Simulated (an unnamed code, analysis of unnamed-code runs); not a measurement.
# V_H in monolayer AlHO2: energy, spin and levels, part 2 of 3

Question: what does V_H cost in monolayer AlHO2, which spin state does it take, and where do its states lie against the vacuum level? Model: a cell of 96 host atoms with 1 H taken out, with vacuum above and below.

unnamed code; plane-wave PAW DFT, PBEsol; supercells relaxed in a periodic cell with vacuum, the primitive cell and the final single points with the Coulomb interaction cut along the normal.

So far. Step 4 (Band edges against the vacuum level): The band edges were searched for over the zone, on the density of this mesh. The valence top lies 5.71 eV and the conduction bottom 1.36 eV below the vacuum level: a gap of 4.35 eV.

### 5. Relaxing the neutral defect

Level of this step: plane-wave PAW DFT, PBEsol, fully periodic cell with vacuum; relaxation of a defect in a monolayer at fixed charge, a uniform background where charged (unnamed code).

Atoms start from random displacements, so no symmetry is imposed. The relaxation runs in a plain periodic cell, 19 Å high against 37 Å with the cut-off, with 14 Å between the perfect sheet and its image; that is cheaper, but a defect with a dipole feels the field of its images there. The electron count is odd, and the moment is held at 1 μB.

Contents of q0_M1.relax/input.yaml:

```yaml
crystal:
  lattice:
    - [11.52474443, 0.0, 0.0]
    - [0.0, 10.97845583, 0.0]
    - [0.0, 0.0, 19.0]
  atoms:
    - { symbol: Al, position: [0.0, 0.01046097, 0.4556157] }
    - { symbol: Al, position: [0.125, 0.17712764, 0.5443843] }
    - { symbol: H, position: [0.25, 0.10399787, 0.63833266] }
[... 1 atom line left out ...]
    - { symbol: O, position: [0.25, 0.17658985, 0.47375236] }
    - { symbol: O, position: [0.25, 0.17691797, 0.60927552] }
[... 3 atom lines left out ...]
    - { symbol: Al, position: [0.125, 0.51046097, 0.5443843] }
    - { symbol: H, position: [0.25, 0.43733121, 0.63833266] }
[... 1 atom line left out ...]
    - { symbol: O, position: [0.25, 0.50992318, 0.47375236] }
    - { symbol: O, position: [0.25, 0.51025131, 0.60927552] }
    - { symbol: O, position: [0.125, 0.34325651, 0.52624764] }
[... 3 atom lines left out ...]
    - { symbol: H, position: [0.25, 0.77066454, 0.63833266] }
[... 2 atom lines left out ...]
    - { symbol: O, position: [0.25, 0.84358464, 0.60927552] }
[... 3 atom lines left out ...]
    - { symbol: Al, position: [0.375, 0.17712764, 0.5443843] }
    - { symbol: H, position: [0.5, 0.10399787, 0.63833266] }
[... 1 atom line left out ...]
    - { symbol: O, position: [0.5, 0.17658985, 0.47375236] }
    - { symbol: O, position: [0.5, 0.17691797, 0.60927552] }
[... 2 atom lines left out ...]
    - { symbol: Al, position: [0.25, 0.34379431, 0.4556157] }
    - { symbol: Al, position: [0.375, 0.51046097, 0.5443843] }
[... 1 atom line left out ...]
    - { symbol: O, position: [0.5, 0.50992318, 0.47375236] }
    - { symbol: O, position: [0.5, 0.51025131, 0.60927552] }
    - { symbol: O, position: [0.375, 0.34325651, 0.52624764] }
    - { symbol: O, position: [0.375, 0.34358464, 0.39072448] }
    - { symbol: Al, position: [0.25, 0.67712764, 0.4556157] }
    - { symbol: Al, position: [0.375, 0.84379431, 0.5443843] }
    - { symbol: H, position: [0.5, 0.77066454, 0.63833266] }
[... 2 atom lines left out ...]
    - { symbol: O, position: [0.5, 0.84358464, 0.60927552] }
    - { symbol: O, position: [0.375, 0.67658985, 0.52624764] }
[... 2 atom lines left out ...]
    - { symbol: Al, position: [0.625, 0.17712764, 0.5443843] }
    - { symbol: H, position: [0.75, 0.10399787, 0.63833266] }
[... 1 atom line left out ...]
    - { symbol: O, position: [0.75, 0.17658985, 0.47375236] }
    - { symbol: O, position: [0.75, 0.17691797, 0.60927552] }
[... 2 atom lines left out ...]
    - { symbol: Al, position: [0.5, 0.34379431, 0.4556157] }
    - { symbol: Al, position: [0.625, 0.51046097, 0.5443843] }
    - { symbol: H, position: [0.75, 0.43733121, 0.63833266] }
[... 1 atom line left out ...]
    - { symbol: O, position: [0.75, 0.50992318, 0.47375236] }
    - { symbol: O, position: [0.75, 0.51025131, 0.60927552] }
    - { symbol: O, position: [0.625, 0.34325651, 0.52624764] }
    - { symbol: O, position: [0.625, 0.34358464, 0.39072448] }
    - { symbol: Al, position: [0.5, 0.67712764, 0.4556157] }
    - { symbol: Al, position: [0.625, 0.84379431, 0.5443843] }
    - { symbol: H, position: [0.75, 0.77066454, 0.63833266] }
[... 2 atom lines left out ...]
    - { symbol: O, position: [0.75, 0.84358464, 0.60927552] }
    - { symbol: O, position: [0.625, 0.67658985, 0.52624764] }
[... 9 atom lines left out ...]
    - { symbol: Al, position: [0.75, 0.34379431, 0.4556157] }
    - { symbol: Al, position: [0.875, 0.51046097, 0.5443843] }
[... 4 atom lines left out ...]
    - { symbol: O, position: [0.875, 0.34325651, 0.52624764] }
[... 1 atom line left out ...]
    - { symbol: Al, position: [0.75, 0.67712764, 0.4556157] }
[... 6 atom lines left out ...]
    - { symbol: O, position: [0.875, 0.67691797, 0.39072448] }
basis:
  ecutwfc: 420
  xc_grid: 2
hamiltonian:
  xc: pbesol
kpoints:
  mp_grid: { grid: [1, 1, 1] }
magnetization:
  spin_polarized: true
  initial_magnetization: 1
  spin_locking: { lock_magnetization: hard }
scf:
  occupations: { method: fixed }
  max_iter: 80
output:
  forces: true
relax:
  f_tol: 0.02
  max_steps: 80
  random_displacement: { amplitude: 0.03, seed: 4677 }
```

The run is started by

```bash
dft run input.yaml --threads 4 --pin off --max-ram 15073MiB --backend cpu --events-out ev --progress --plain --runs-dir out
```

Numbers of over 12 decimals in the logs are rounded to 6 here.

The log of the run:

```text
[...]
Crystal: 95 atoms, lattice volume = 2403.954 Å³
Basis set: ecut = 420 eV, 47001 PW (Γ), exchange–correlation on 160×150×256 points (8 copies of the dense FFT grid, shifted against one another)
Bands: 287, of which v1, the nominal top of the filled ones, is band 192 counted from 1 (191 counted from 0)
Symmetry: 1 space group operations
k-points: 1
[...]
Starting moments: Σ|m| = 1 μB on 95 of 95 sites
[...]
SCF iter   1: F=—  HF=-40033.106622 eV  |F-HF|=—  |Δ(HF+E_count)|=         —  Δρ=4.76e-2 (↑4.66e-2 ↓4.76e-2)  dr2=2.13e2  dr2_m=1.18e0  M=1.000 μB ∫|m|=1.038 μB  β_m=0.30  ethr=3.10e-3  ⟨swp⟩=6.0  Hψ=2162  notcnv=0  defer=182
[...]
spin=Collinear: Resta preconditioning applied to the charge; magnetization (m = ρ↑ − ρ↓) channel mixes plain (no charge-response kernel on spin).
SCF iter   2: F=—  HF=-39973.918347 eV  |F-HF|=—  |Δ(HF+E_count)|=    5.92e1  Δρ=1.90e-2 (↑1.81e-2 ↓1.90e-2)  dr2=3.66e1  dr2_m=1.33e-1  M=1.000 μB ∫|m|=1.053 μB  β_m=0.37  ethr=3.10e-3  ⟨swp⟩=3.0  Hψ=1255  notcnv=0  defer=187
[...]
SCF iter  15: F=-39963.947976 eV  HF=-39963.947976 eV  |F-HF|=1.25e-7  |Δ(HF+E_count)|=   8.56e-8  Δρ=3.32e-6 (↑1.65e-6 ↓3.32e-6)  dr2=2.39e-7  dr2_m=7.17e-8  M=1.000 μB ∫|m|=1.087 μB  ethr=3.68e-10  ⟨swp⟩=3.0  Hψ=1109  notcnv=0
SCF 1 converged in 15 iterations: F = -39963.947976 eV  dr2 = 2.39e-7
[...]
relax step   1: F+E_penalty+E_count = -39963.94797617 eV  Δ(F+E_penalty+E_count) = +0.000e0 eV  max|allowed force component| = 1.719e0 eV/Å  Δτ_max = 0.0000 Å  (15 SCF iters, dr2 threshold 1.00e-5 eV, accepted)
[...]
relax step   2: F+E_penalty+E_count = -39964.58129020 eV  Δ(F+E_penalty+E_count) = -6.333e-1 eV  max|allowed force component| = 6.600e-1 eV/Å  Δτ_max = 0.0412 Å  (8 SCF iters, dr2 threshold 1.00e-4 eV, accepted)
relax step   3: F+E_penalty+E_count = -39964.77336453 eV  Δ(F+E_penalty+E_count) = -1.921e-1 eV  max|allowed force component| = 2.273e-1 eV/Å  Δτ_max = 0.2000 Å  (10 SCF iters, dr2 threshold 2.72e-5 eV, accepted)
relax step   4: F+E_penalty+E_count = -39964.79073364 eV  Δ(F+E_penalty+E_count) = -1.737e-2 eV  max|allowed force component| = 3.236e-1 eV/Å  Δτ_max = 0.1739 Å  (10 SCF iters, dr2 threshold 6.13e-6 eV, accepted)
relax step   5: F+E_penalty+E_count = -39964.80822666 eV  Δ(F+E_penalty+E_count) = -1.749e-2 eV  max|allowed force component| = 3.044e-1 eV/Å  Δτ_max = 0.2000 Å  (10 SCF iters, dr2 threshold 1.24e-5 eV, accepted)
relax step   6: F+E_penalty+E_count = -39964.83580007 eV  Δ(F+E_penalty+E_count) = -2.757e-2 eV  max|allowed force component| = 5.256e-2 eV/Å  Δτ_max = 0.1688 Å  (8 SCF iters, dr2 threshold 8.20e-5 eV, accepted)
relax step   7: F+E_penalty+E_count = -39964.83580964 eV  Δ(F+E_penalty+E_count) = -9.565e-6 eV  max|allowed force component| = 5.304e-2 eV/Å  Δτ_max = 0.0000 Å  (6 SCF iters, accepted)
relax step   8: F+E_penalty+E_count = -39964.83949309 eV  Δ(F+E_penalty+E_count) = -3.683e-3 eV  max|allowed force component| = 2.079e-2 eV/Å  Δτ_max = 0.0579 Å  (10 SCF iters, accepted)
[...]
relax step   9: F+E_penalty+E_count = -39964.83991646 eV  Δ(F+E_penalty+E_count) = -4.234e-4 eV  max|allowed force component| = 6.673e-3 eV/Å  Δτ_max = 0.0259 Å  (9 SCF iters, accepted)
SCF converged after 9 iterations
Stability checked in part: among states of this total moment the steps that led to this state did not find it unstable. No probe was made; neither looks for a lower state of another moment (fixed_total_moment; see scf.lower_state_search)
Magnetization: 1.0000 μB (192.0000 up, 191.0000 down)
Absolute magnetization: 1.0881 μB (∫|ρ↑−ρ↓|, with the PAW one-centre terms)
[...]
Per-site moments (μB) at R_I (Å): [(-6.582307244863186e-6, 0.765474), (7.306299071490942e-6, 0.766623), (-4.324931904593982e-6, 0.400729), [... 92 left out ...]
Free energy (F): -39964.839916 eV
[...]
Internal energy: -39964.839916 eV  (E = F + TS)
E sigma→0 (E₀):  -39964.839916 eV
Fermi energy:    -2.305209 (↑ -2.320058, ↓ -2.305209) eV
[...]
--- Forces (eV/Å), atoms counted from 1 ---
  atom   1  Al    -0.00014038     0.00138331    -0.00068527
  atom   2  Al     0.00159410     0.00131318    -0.00060007
  [... 8 atoms left out ...]
  atom  11  H     -0.00667286     0.00263687    -0.00173835
  [... 2 atoms left out ...]
  atom  14  O      0.00148207    -0.00065674     0.00188830
  [... 15 atoms left out ...]
  atom  30  O      0.00037507    -0.00028011    -0.00178291
  [... 3 atoms left out ...]
  atom  34  Al     0.00322711    -0.00335959    -0.00186263
  [... 2 atoms left out ...]
  atom  37  O     -0.00102806     0.00310310     0.00118346
  atom  38  O     -0.00006907     0.00238734     0.00131803
  [... 18 atoms left out ...]
  atom  57  Al    -0.00150620    -0.00100693    -0.00296081
  atom  58  H      0.00665720     0.00258262    -0.00239487
  [... 2 atoms left out ...]
  atom  61  O     -0.00230913    -0.00048926     0.00170833
  atom  62  O     -0.00027782     0.00106561     0.00091628
  [... 33 atoms left out ...]
  max |Σ_I F_I| component: 9.48e-5 eV/Å
--- Relaxed structure (9 steps of the walk, 9 accepted, 0 SCFs on fresh bases) ---
  F+E_penalty+E_count = -39964.83991646 eV   max|allowed force component| = 6.673e-3 eV/Å
  atoms:
    - { symbol: Al, position: [7.373950749625604e-5, 0.010388, 0.455727] }
    - { symbol: Al, position: [0.125192, 0.176912, 0.544825] }
    [... 8 atoms left out ...]
    - { symbol: H, position: [0.253537, 0.444278, 0.641282] }
    [... 2 atoms left out ...]
    - { symbol: O, position: [0.250092, 0.512505, 0.608788] }
    [... 15 atoms left out ...]
    - { symbol: O, position: [0.500072, 0.172389, 0.609509] }
    [... 3 atoms left out ...]
    - { symbol: Al, position: [0.375078, 0.510278, 0.544189] }
    [... 2 atoms left out ...]
    - { symbol: O, position: [0.500084, 0.524641, 0.605710] }
    - { symbol: O, position: [0.376267, 0.343630, 0.526853] }
    [... 18 atoms left out ...]
    - { symbol: Al, position: [0.625079, 0.510256, 0.544200] }
    - { symbol: H, position: [0.746641, 0.444326, 0.641322] }
    [... 2 atoms left out ...]
    - { symbol: O, position: [0.750080, 0.512505, 0.608795] }
    - { symbol: O, position: [0.623890, 0.343631, 0.526852] }
    [... 33 atoms left out ...]
```

Elapsed: 5.5 min, on 4 threads of Arm Neoverse V1, shared host; peak memory 3.3 GiB.

In the next tables energies count from the displaced start, and moves from the positions in the input.

The steps of the relaxation:

```tsv
step	energy less that of the first step (eV)	largest force component (eV/Å)
1	0.0000	1.7186
2	-0.6333	0.6600
3	-0.8254	0.2273
4	-0.8428	0.3236
5	-0.8603	0.3044
6	-0.8878	0.0526
7	-0.8878	0.0530
8	-0.8915	0.0208
9	-0.8919	0.0067
```

The atoms that moved most (Å, from the sites as typed, ahead of the random displacement):

```tsv
atom	dx	dy	dz	length
O37	0.000	0.157	-0.068	0.171
H58	-0.040	0.076	0.057	0.102
H11	0.040	0.075	0.056	0.102
H27	0.000	-0.076	-0.034	0.084
O30	0.000	-0.051	0.004	0.051
O36	0.000	-0.004	-0.049	0.050
H50	-0.003	0.028	0.038	0.047
H28	-0.009	-0.037	0.026	0.046
```

Neighbours of the ideal centre at the end:

```tsv
atom	distance (Å)
O37	1.141
Al34	2.432
Al57	2.433
O38	2.753
O62	2.754
H11	2.842
H58	2.844
O30	2.960
```

With the common shift of the atoms taken out, the largest displacement is 0.17 Å, and the sheet with its defect is 0.07 Å thicker than the perfect one.

[end of part 2 of 3]

[Logs are printed without paths, hosts, clocks, repeated set-up lines and the standing remarks that a program may print on its own settings, such as how far it seeks lower states.]

[Hosts, paths, dates, database ids (printed as entryN), source tags and the programs' standing remarks are cut or masked in the printed files.]

[Maps of the electrostatic potential energy from the unnamed code leave out the sawtooth potential of an applied field or a dipole correction, so their vacuum need not be flat.]
